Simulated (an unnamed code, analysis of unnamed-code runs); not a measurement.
**Na2MoO4 (Fd-3m):Na_i (−1), core-level shifts**

Aim: core-level binding energies of the atoms next to Na_i in Na2MoO4 (Fd-3m), against far atoms. Model: a cell of 56 host atoms with 1 Na put in, relaxed beforehand.

Method: plane-wave PAW DFT, PBEsol; single point of a charged defect supercell with a full core hole on one atom; PAW set soft_1, in the unnamed code.

## Step 1: The starting structure

The cell holds 57 atoms: 17 Na, 8 Mo and 32 O. Its edges and angles: a = 9.086 Å, b = 9.086 Å, c = 9.086 Å, α = 90.0°, β = 90.0°, γ = 90.0°. It derives from Na2MoO4 (space group Fd-3m). Nearest the centre at fractional (0.397, 0.625, 0.353): Na57 at 1.77 Å, O26 at 1.88 Å, O36 at 2.00 Å, Mo20 at 2.06 Å, O49 at 2.25 Å, O30 at 2.40 Å, O54 at 2.44 Å, Mo22 at 2.50 Å. The cell carries charge −1.

The cell's shortest repeat is 9.1 Å.

## Step 2: A core hole on one atom

The cell is charged (−1), so each hole is a run of its own, at one more unit of charge.

core.qm1.O_a/input.yaml reads:

```yaml
crystal:
  lattice:
    - [9.08595436, 0.0, 0.0]
    - [0.0, 9.08595436, 0.0]
    - [0.0, 0.0, 9.08595436]
  atoms:
    - { symbol: Na, position: [0.12135715898, 0.1242566994, 0.12965213181] }
    - { symbol: Na, position: [0.12124353939, 0.6241982006, 0.62973867421] }
    - { symbol: Na, position: [0.62126724688, 0.12418810017, 0.62971638546] }
    - { symbol: Na, position: [0.75239312225, 0.56207006312, 0.06673188871] }
    - { symbol: Na, position: [0.12137226459, 0.37433323702, 0.37965776331] }
    - { symbol: Na, position: [0.12135194856, 0.87420460949, 0.87969622085] }
    - { symbol: Na, position: [0.61856209286, 0.37039931033, 0.87603397469] }
    - { symbol: Na, position: [0.62398034687, 0.87813108727, 0.38330477636] }
    - { symbol: Na, position: [0.37612577854, 0.36375271771, 0.12846561878] }
    - { symbol: Na, position: [0.35927593342, 0.86090165351, 0.60167137259] }
    - { symbol: Na, position: [0.88320765801, 0.38741210918, 0.65730313452] }
    - { symbol: Na, position: [0.86658804335, 0.88478564759, 0.1309078503] }
    - { symbol: Na, position: [0.35930046251, 0.09641955819, 0.36655417723] }
    - { symbol: Na, position: [0.37613459553, 0.62296214235, 0.86937067022] }
    - { symbol: Na, position: [0.88334386273, 0.1522253103, 0.89282266666] }
    - { symbol: Na, position: [0.86655598333, 0.6256227254, 0.38998659723] }
    - { symbol: Mo, position: [-0.00787182738, 0.00577863839, 0.51115590864] }
    - { symbol: Mo, position: [0.07092148695, 0.52204200443, 0.02750330378] }
    - { symbol: Mo, position: [0.50259271873, -0.00022081566, 0.00109778002] }
    - { symbol: Mo, position: [0.50248816436, 0.49545888895, 0.50556656293] }
    - { symbol: Mo, position: [0.25042264001, 0.24268006231, 0.74820814296] }
    - { symbol: Mo, position: [0.17181761257, 0.72650763301, 0.23190073008] }
    - { symbol: Mo, position: [0.74015156736, 0.24880268267, 0.25829076607] }
    - { symbol: Mo, position: [0.74008735043, 0.75292127367, 0.75378079446] }
    - { symbol: O, position: [0.36527913991, 0.35432084315, 0.85990588441] }
    - { symbol: O, position: [0.33545173121, 0.8209820557, 0.32636116326] }
    - { symbol: O, position: [0.85044867371, 0.36020945828, 0.37259946833] }
    - { symbol: O, position: [0.85026026038, 0.86704333222, 0.86551418201] }
    - { symbol: O, position: [0.38885920298, 0.11035078954, 0.11273478279] }
    - { symbol: O, position: [0.3886472746, 0.60704581868, 0.61606488338] }
    - { symbol: O_a, position: [0.88219534137, 0.12050601114, 0.62595378101] }
    - { symbol: O, position: [0.95437260427, 0.64571716519, 0.15109861307] }
    - { symbol: O, position: [0.10535953809, 0.11542338504, 0.39722062163] }
    - { symbol: O, position: [0.1310063395, 0.62319601692, 0.86718451875] }
    - { symbol: O, position: [0.61705535239, 0.11491384264, 0.89155961215] }
    - { symbol: O, position: [0.61322894804, 0.61099084342, 0.39093873717] }
    - { symbol: O, position: [0.1309620009, 0.36169653077, 0.12865153956] }
    - { symbol: O, position: [0.10533976433, 0.89178083268, 0.62075698792] }
    - { symbol: O, position: [0.61695654218, 0.38580200595, 0.62059950921] }
    - { symbol: O, position: [0.61326832614, 0.88481778803, 0.11644219242] }
    - { symbol: O, position: [0.13721105805, 0.13304188419, 0.86217274739] }
    - { symbol: O, position: [0.11177337017, 0.62535670516, 0.39223872958] }
    - { symbol: O, position: [0.62568857319, 0.13370360971, 0.36784159588] }
    - { symbol: O, position: [0.62938084854, 0.6373648799, 0.86843469068] }
    - { symbol: O, position: [0.13720446767, 0.35666016005, 0.63859433898] }
    - { symbol: O, position: [0.11177580909, 0.8868113285, 0.13069531264] }
    - { symbol: O, position: [0.62949175928, 0.36376961361, 0.14293760112] }
    - { symbol: O, position: [0.62562542775, 0.86258693073, 0.63874611097] }
    - { symbol: O, position: [0.39229903688, 0.38133421171, 0.39384328046] }
    - { symbol: O, position: [0.39231199222, 0.88834744263, 0.88680276767] }
    - { symbol: O, position: [0.90730470034, 0.42762355604, 0.93301127188] }
    - { symbol: O, position: [0.87725515371, 0.89416298466, 0.39944296245] }
    - { symbol: O, position: [0.36034684112, 0.127935515, 0.63342618978] }
    - { symbol: O, position: [0.28838613343, 0.60283104586, 0.10833399359] }
    - { symbol: O, position: [0.85383535568, 0.13819194441, 0.14664432875] }
    - { symbol: O, position: [0.85392425755, 0.64132339149, 0.64328114861] }
    - { symbol: Na, position: [0.49035967957, 0.68650244727, 0.19258135362] }
basis:
  ecutwfc: 420
  xc_grid: 2
hamiltonian:
  xc: pbesol
  pseudopotentials:
    kind: paw
    core_hole: { O_a: "1s" }
    paw: { folder: soft_1 }
    xc_functional: pbe
kpoints:
  mp_grid: { grid: [1, 1, 1] }
magnetization:
  spin_polarized: true
  initial_magnetization: 0
  spin_locking: { lock_magnetization: hard }
scf:
  occupations: { method: fermi_dirac, width: 0.01 }
  max_iter: 60
output: {}
```

Run with:

```console
$ dft run input.yaml --threads 4 --pin off --max-ram 7536MiB --backend cpu --events-out ev --progress --plain --runs-dir out
```

Numbers of over 12 decimals in the logs are rounded to 6 here.

Log:

```text
[... repeated set-up lines and file paths are left out, and long positions are rounded to six places ...]
Engine: dft, aarch64-unknown-linux-gnu
Pseudopotentials: kind: paw
Pseudopotential: Na, paw, valence charge 9, recommended cutoff 420 eV (normal), soft_1/Na.paw
Pseudopotential: Mo, paw, valence charge 14, recommended cutoff 420 eV (normal), soft_1/Mo.paw
Pseudopotential: O, paw, valence charge 6, recommended cutoff 420 eV (normal), soft_1/O.paw
Pseudopotential: O_a, paw, valence charge 7, recommended cutoff 420 eV (normal), soft_1/O.paw, 1s core hole on 1 atom (core spin parallel to the valence's): core energy change +676.483914 eV an atom, in the total energy; [...]
Several datasets of one element share the cell: O, O_a
Functional definition: PBEsol
  exchange = pbesol_x
  correlation = pbesol_c
Crystal: 57 atoms, lattice volume = 750.087 Å³
Basis set: ecut = 420 eV, 14771 PW (Γ), exchange–correlation on 128×128×128 points (8 copies of the dense FFT grid, shifted against one another)
Bands: 286, of which v1, the nominal top of the filled ones, is band 229 counted from 1 (228 counted from 0)
Symmetry: 1 space group operations
Space group: P1 (ITA 1), of the structure as read, at distance tolerance 9.1e-5 Å
k-points: 1
Non-local potential: Na, projectors of the file, l = 0: 3, l = 1: 2, l = 2: 1
Non-local potential: Mo, projectors of the file, l = 0: 3, l = 1: 2, l = 2: 2, l = 3: 1
Non-local potential: O, projectors of the file, l = 0: 2, l = 1: 2, l = 2: 1
Non-local potential: O_a, projectors of the file, l = 0: 2, l = 1: 2, l = 2: 1
PAW form: soft (Blöchl's): semilocal exchange-correlation on the pseudo side does not see the compensation charge
PAW frozen core: Na, regenerated for the run's functional, and the local potential with it (the file was generated under x = pbe(κ = 0.804, μ = 0.219515), c = pbe(β = 0.066725))
PAW frozen core: Mo, regenerated for the run's functional, and the local potential with it (the file was generated under x = pbe(κ = 0.804, μ = 0.219515), c = pbe(β = 0.066725))
PAW frozen core: O, regenerated for the run's functional, and the local potential with it (the file was generated under x = pbe(κ = 0.804, μ = 0.219515), c = pbe(β = 0.066725))
PAW frozen core: O_a, regenerated for the run's functional, and the local potential with it (the file was generated under x = pbe(κ = 0.804, μ = 0.219515), c = pbe(β = 0.066725))
PAW one-centre angular grid: Na, 110 points (default); XC on 64 Gauss nodes
PAW one-centre angular grid: Mo, 590 points (default); XC on 64 Gauss nodes
PAW one-centre angular grid: O, 110 points (default); XC on 64 Gauss nodes
PAW one-centre angular grid: O_a, 110 points (default); XC on its mesh's 2293 points in the sphere
Initial density: superposition of atomic densities (chi_scale 0.1, normalization cell, long waves kept (reshape's long-wave potential 0.36 eV rms))
Initial wavefunctions: pseudopotential atomic-orbital guess
Functional: x = pbesol(κ = 0.804, μ = 0.123457), c = pbesol(β = 0.046)
SCF iter   1: F=—  HF=-81773.162822 eV  |F-HF|=—  |Δ(HF+E_count)|=         —  Δρ=5.96e-2 (↑5.96e-2 ↓5.96e-2)  dr2=1.99e2  dr2_m=7.57e-8  M=0.000 μB ∫|m|=0.000 μB  β_m=0.30  ethr=3.10e-3  ⟨swp⟩=6.0  Hψ=1842  notcnv=0  defer=78
preconditioner: auto → Resta (q_TF=auto, 2.513 Å⁻¹)  ε∞=4.0  [insulator: Δε(μ)=0.685 eV  Ē_g=12.677 eV  σ=0.010 eV  W_gap=1.00  n_scr=202 (ndim 8)  ℏωp=21.8 eV  f_vac=0.000  D(μ)=0.00/eV (n_scr^D=0)  ε∞_Penn≈4.0]
spin=Collinear: Resta preconditioning applied to the charge; magnetization (m = ρ↑ − ρ↓) channel mixes plain (no charge-response kernel on spin).
SCF iter   2: F=—  HF=-81735.871151 eV  |F-HF|=—  |Δ(HF+E_count)|=    3.73e1  Δρ=3.14e-2 (↑3.10e-2 ↓3.14e-2)  dr2=4.63e1  dr2_m=7.33e-2  M=0.000 μB ∫|m|=0.279 μB  β_m=0.40  ethr=3.10e-3  ⟨swp⟩=3.0  Hψ=1084  notcnv=0  defer=102
SCF iter   3: F=—  HF=-81723.727365 eV  |F-HF|=—  |Δ(HF+E_count)|=    1.21e1  Δρ=1.35e-2 (↑1.35e-2 ↓1.33e-2)  dr2=7.34e0  dr2_m=1.85e-2  M=0.000 μB ∫|m|=0.288 μB  β_m=0.55  ethr=3.10e-3  ⟨swp⟩=5.0  Hψ=1048  notcnv=0  defer=104
SCF iter   4: F=—  HF=-81721.836364 eV  |F-HF|=—  |Δ(HF+E_count)|=    1.89e0  Δρ=1.56e-2 (↑1.56e-2 ↓1.53e-2)  dr2=1.60e1  dr2_m=1.98e-3  M=0.000 μB ∫|m|=0.307 μB  β_m=0.77  ethr=1.60e-3  ⟨swp⟩=4.0  Hψ=866  notcnv=0  defer=104
SCF iter   5: F=—  HF=-81723.166033 eV  |F-HF|=—  |Δ(HF+E_count)|=    1.33e0  Δρ=1.06e-2 (↑1.06e-2 ↓1.05e-2)  dr2=8.82e0  dr2_m=5.95e-4  M=0.000 μB ∫|m|=0.304 μB  β_m=0.62  ethr=1.60e-3  ⟨swp⟩=5.0  Hψ=1652  notcnv=0  defer=86
SCF iter   6: F=—  HF=-81722.308150 eV  |F-HF|=—  |Δ(HF+E_count)|=   8.58e-1  Δρ=7.92e-3 (↑7.92e-3 ↓7.90e-3)  dr2=3.77e0  dr2_m=3.53e-4  M=0.000 μB ∫|m|=0.312 μB  β_m=0.58  ethr=1.60e-3  ⟨swp⟩=3.0  Hψ=728  notcnv=0  defer=100
SCF iter   7: F=—  HF=-81721.896501 eV  |F-HF|=—  |Δ(HF+E_count)|=   4.12e-1  Δρ=5.64e-3 (↑5.64e-3 ↓5.58e-3)  dr2=2.72e0  dr2_m=8.74e-5  M=0.000 μB ∫|m|=0.313 μB  β_m=0.79  ethr=8.23e-4  ⟨swp⟩=5.0  Hψ=1232  notcnv=0  defer=98
SCF iter   8: F=—  HF=-81721.578033 eV  |F-HF|=—  |Δ(HF+E_count)|=   3.18e-1  Δρ=4.31e-3 (↑4.31e-3 ↓4.24e-3)  dr2=1.67e0  dr2_m=3.26e-5  M=0.000 μB ∫|m|=0.318 μB  β_m=0.63  ethr=5.95e-4  ⟨swp⟩=3.5  Hψ=825  notcnv=0  defer=98
SCF iter   9: F=—  HF=-81721.451211 eV  |F-HF|=—  |Δ(HF+E_count)|=   1.27e-1  Δρ=3.56e-3 (↑3.56e-3 ↓3.49e-3)  dr2=1.21e0  dr2_m=2.41e-5  M=0.000 μB ∫|m|=0.317 μB  β_m=0.62  ethr=3.64e-4  ⟨swp⟩=2.5  Hψ=579  notcnv=0  defer=99
SCF iter  10: F=—  HF=-81721.272540 eV  |F-HF|=—  |Δ(HF+E_count)|=   1.79e-1  Δρ=4.02e-3 (↑4.02e-3 ↓7.80e-4)  dr2=2.66e-1  dr2_m=3.25e-2  M=0.000 μB ∫|m|=0.788 μB  β_m=0.55  ethr=2.65e-4  ⟨swp⟩=3.0  Hψ=689  notcnv=0  defer=99
[...]
SCF iter  20: F=-81721.298086 eV  HF=-81721.301119 eV  |F-HF|=3.03e-3  |Δ(HF+E_count)|=   1.22e-4  Δρ=2.74e-4 (↑2.74e-4 ↓1.50e-4)  dr2=3.25e-3  dr2_m=6.35e-5  M=0.000 μB ∫|m|=1.083 μB  β_m=0.51  ethr=3.23e-7  ⟨swp⟩=2.0  Hψ=927  notcnv=0  defer=87
SCF iter  21: F=-81721.300987 eV  HF=-81721.300992 eV  |F-HF|=5.21e-6  |Δ(HF+E_count)|=   1.26e-4  Δρ=2.96e-5 (↑2.96e-5 ↓2.07e-5)  dr2=1.44e-5  dr2_m=9.59e-7  M=0.000 μB ∫|m|=1.044 μB  β_m=0.59  ethr=3.23e-7  ⟨swp⟩=2.0  Hψ=810  notcnv=0  defer=87
SCF iter  22: F=-81721.300987 eV  HF=-81721.300993 eV  |F-HF|=6.17e-6  |Δ(HF+E_count)|=   8.58e-7  Δρ=2.82e-5 (↑2.82e-5 ↓1.75e-5)  dr2=1.22e-5  dr2_m=1.52e-6  M=0.000 μB ∫|m|=1.043 μB  β_m=0.53  ethr=3.15e-9  ⟨swp⟩=2.0  Hψ=1030  notcnv=0  defer=87
SCF iter  23: F=-81721.300914 eV  HF=-81721.300995 eV  |F-HF|=8.14e-5  |Δ(HF+E_count)|=   2.20e-6  Δρ=5.91e-5 (↑5.91e-5 ↓6.15e-6)  dr2=8.98e-5  dr2_m=5.94e-6  M=0.000 μB ∫|m|=1.052 μB  β_m=0.53  ethr=2.67e-9  ⟨swp⟩=2.0  Hψ=945  notcnv=0  defer=87  recentre
SCF iter  24: F=-81721.299555 eV  HF=-81721.301015 eV  |F-HF|=1.46e-3  |Δ(HF+E_count)|=   1.95e-5  Δρ=2.61e-4 (↑2.61e-4 ↓1.03e-5)  dr2=1.61e-3  dr2_m=1.13e-4  M=0.000 μB ∫|m|=1.016 μB  β_m=0.53  ethr=2.67e-9  ⟨swp⟩=2.0  Hψ=920  notcnv=0  defer=87  recentre
SCF iter  25: F=-81721.300994 eV  HF=-81721.300994 eV  |F-HF|=7.41e-7  |Δ(HF+E_count)|=   2.06e-5  Δρ=6.63e-6 (↑6.63e-6 ↓2.76e-6)  dr2=9.93e-7  dr2_m=7.65e-8  M=0.000 μB ∫|m|=1.046 μB  β_m=0.53  ethr=2.67e-9  ⟨swp⟩=2.0  Hψ=895  notcnv=0  defer=87
SCF iter  26: F=-81721.300994 eV  HF=-81721.300994 eV  |F-HF|=8.83e-8  |Δ(HF+E_count)|=   3.46e-8  Δρ=2.19e-6 (↑2.01e-6 ↓2.19e-6)  dr2=1.60e-7  dr2_m=4.72e-9  M=0.000 μB ∫|m|=1.045 μB  β_m=0.50  ethr=2.17e-10  ⟨swp⟩=2.0  Hψ=814  notcnv=0  defer=87
SCF iter  27: F=-81721.300994 eV  HF=-81721.300994 eV  |F-HF|=1.47e-7  |Δ(HF+E_count)|=   1.78e-8  Δρ=2.88e-6 (↑2.88e-6 ↓7.32e-7)  dr2=1.71e-7  dr2_m=1.55e-8  M=0.000 μB ∫|m|=1.045 μB  β_m=0.45  ethr=2.18e-11  ⟨swp⟩=2.0  Hψ=1038  notcnv=0
SCF iter  28: F=-81721.300994 eV  HF=-81721.300994 eV  |F-HF|=3.56e-8  |Δ(HF+E_count)|=   1.63e-9  Δρ=1.46e-6 (↑1.46e-6 ↓3.27e-7)  dr2=4.24e-8  dr2_m=4.24e-9  M=0.000 μB ∫|m|=1.045 μB  β_m=0.53  ethr=2.18e-11  ⟨swp⟩=1.0  Hψ=1198  notcnv=0
SCF iter  29: F=-81721.300994 eV  HF=-81721.300994 eV  |F-HF|=4.99e-9  |Δ(HF+E_count)|=  5.09e-10  Δρ=4.85e-7 (↑4.85e-7 ↓1.24e-7)  dr2=5.96e-9  dr2_m=4.10e-10  M=0.000 μB ∫|m|=1.045 μB  ethr=9.25e-12  ⟨swp⟩=2.0  Hψ=899  notcnv=0
SCF 1 converged in 29 iterations: F = -81721.300994 eV  dr2 = 5.96e-9
  greatest PAW one-centre occupation: 0.999 electrons in one spin orbital (limit 2), on the Na atom at site 3 (counted from 0), in its partial waves of l = 0
at 1 of the mixer's solves, the last at iteration 13, it left a direction of its history that read negative out of its fit and stepped the other way along it
SCF converged after 29 iterations
Stability checked in part: among states of this total moment the steps that led to this state did not find it unstable. No probe was made; neither looks for a lower state of another moment (fixed_total_moment; see scf.lower_state_search)
Magnetization: 0.0000 μB (229.0000 up, 229.0000 down)
Absolute magnetization: 1.0520 μB (∫|ρ↑−ρ↓|, with the PAW one-centre terms)
Spin contamination: 0.3111 ħ² per cell (⟨S²⟩ above its minimum at these occupations)
Per-site moments (μB) at R_I (Å): [(8.643609559310923e-5, 0.890650), (8.816027715510646e-5, 0.890696), (-0.000929854, 0.978118), [... 54 left out ...]
Free energy (F): -81721.300994 eV
Harris-Foulkes:  -81721.300994 eV  (|F-HF|=4.99e-9)
Internal energy: -81721.296853 eV  (E = F + TS)
E sigma→0 (E₀):  -81721.298924 eV
Entropy (-TS):   -0.004142 eV (-0.073 meV/atom)
Fermi energy:    7.812079 (↑ 7.812079, ↓ 7.836258) eV
--- Per-component energies (eV) ---
  E_band       = -5658.641621
  E_kinetic    = 10707.197692
  E_local      = -45616.634014  (includes V_loc(G=0)·N_el)
  E_nonlocal   = 7628.776279
  E_hartree    = 15702.709230
  E_xc         = -4283.725297
  E_vxc        = -5457.030044  (∫ρ·V_xc dr)
  E_paw        = -35014.252523  (= ΣΔE_a)
  E_vpaw       = -4326.395157  (= ΣTr[D̂ρ^β])
  E_aug_tail   = 0.025830  (compensation charges beyond the density's cutoff)
  E_ewald      = -31525.576084
  E_core_change = 680.182033  (= ΣΔE_core)
  E_smearing   = -0.004142  (= −TS)
  E_closure    = 0.000000  (closes the sum)
  Σ components = -81721.300994   (vs F -81721.300994, Δ=0.00e0)
```

Wall time 31 s (4 threads of Arm Neoverse V1, shared host); peak memory 1.4 GiB; 2 min of CPU time.

## Step 3: The other atoms

The same input with the label on another atom. Differences of total energies between atoms of one element are shifts of the binding energy; the hole's own image term cancels, but its interaction with the images of the charged defect depends on where it sits, and is left in.

```csv
atom,shell,distance (Å),shift from the farthest atom (eV),time
Mo20,3d,2.06,-0.01,34 s
Mo17,3d,5.25,+0.00,35 s
Na57,1s,1.77,-0.61,18 s
Na15,1s,7.44,+0.00,16 s
O26,1s,1.88,-1.80,16 s
O36,1s,2.00,+0.18,35 s
O49,1s,2.25,+0.01,26 s
O31,1s,6.77,+0.00,31 s
```

## Step 4: Summary of results

| Quantity | Value |
| --- | --- |
| shift of O 1s on O26, 1.9 Å from the centre | -1.80 eV |
| shift of Na 1s on Na57, 1.8 Å from the centre | -0.61 eV |
| shift of O 1s on O36, 2.0 Å from the centre | +0.18 eV |
| shift of Mo 3d on Mo20, 2.1 Å from the centre | -0.01 eV |

The largest shift is -1.80 eV, on O26: a lower binding energy, as for an atom that has gained charge or whose hole is screened by the defect's electrons. Total-energy differences hold the final-state screening. The far atom is only some ångströms off, so it stands for the bulk roughly; holes see their images. Limits: sampling at the zone centre alone can move energies of charged and open-shell states by tenths of an eV or more in cells of this size; PBEsol makes the gap too small and tends to spread out bound carriers.

[Logs are printed without paths, hosts, clocks, repeated set-up lines and the standing remarks that a program may print on its own settings, such as how far it seeks lower states.]

[Hosts, paths, dates, database ids (printed as entryN), source tags and the programs' standing remarks are cut or masked in the printed files.]

[For some hosts the program warned that the k-mesh of the response run may be too coarse for force constants and the static dielectric constant; such warnings are not shown here.]
